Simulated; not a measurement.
# Calculated records

```
! title: Heat carried by phonons in BN (F-43m)
! method: DFT LDA, scalar-relativistic, plane waves, PAW; PAW set soft_1
! program: unnamed code
! settings of one run: cutoff 420 eV, 12×12×12 k-mesh, fixed occupations, search for lower states off, third order supercell 4×4×4, pair cutoff 3.118 Å, distances inside cutoff 3, atoms in the supercell 128, q-mesh of the transport sums 29×29×29, isotopes natural, dipole term asked on, 4×4×4 supercell, PAW set soft 1
! notes: The program’s warnings: phonon interpolation lacks quadrupole term and rigid motions undeclared. The first rung (54 atoms, cutoff 3.12 Å) gave 905 W/(m K) by relaxation time for 1.5 times the cost of the last; the two share the cutoff and differ in supercell or meshes, so the cutoff itself is not tested. A measured thermal conductivity near room temperature is 760 W/m/K (arXiv:1611.05714); the calculated 849 W/m/K differs by +12 %. Four-phonon, defect and boundary scattering, which are left out, would lower the calculated value; thermal expansion is left out too. The conductivities include the coherence part between close branches; [rest of the remark cut]
! highest frequency: 1296 cm⁻¹
! Debye temperature from the second moment: 1665 K
! κ at 300 K (relaxation time): 848.8 W/m/K
! mean free path at half of κ: 349 nm
! share of κ above the three lowest branches: 0.002
CELL_PARAMETERS angstrom
0.00000 1.78993 1.78993
1.78993 0.00000 1.78993
1.78993 1.78993 0.00000
ATOMIC_POSITIONS crystal
B 0.00000 0.00000 0.00000
N 0.75000 0.75000 0.75000
```

Measured cost of this study's runs, whether or not they are used above (LDA, BN, cutoff 420 eV), all on 1 × NVIDIA GB200 (shared by up to 2 runs) with 18 threads of Arm Neoverse V2, shared host:

| run | atoms | k-mesh | supercell | third-order supercell | dense mesh | runs | wall time |
| --- | --- | --- | --- | --- | --- | --- | --- |
| SCF | 2 | 8×8×8 | – | – | – | 1 | 1 s |
| cell relaxation | 2 | 10×10×10 | – | – | – | 1 | 3.7 s |
| cell relaxation | 2 | 12×12×12 | – | – | – | 2 | 2.5 to 3.3 s each |
| finite-displacement phonons and thermal conductivity (altered settings) | 2 in the unit cell | 12×12×12 | 3×3×3 | 3×3×3 | 17×17×17 | 1 | 3.1 min |
| finite-displacement phonons and thermal conductivity | 2 in the unit cell | 12×12×12 | 4×4×4 | 4×4×4 | 29×29×29 | 1 | 2.6 min |

[Logs are printed without paths, hosts, clocks, repeated set-up lines and the standing remarks that a program may print on its own settings, such as how far it seeks lower states.]

[Hosts, paths, dates, database ids (printed as entryN), source tags and the programs' standing remarks are cut or masked in the printed files.]

[A step with changed settings may run another functional than the one named; its input shows which.]
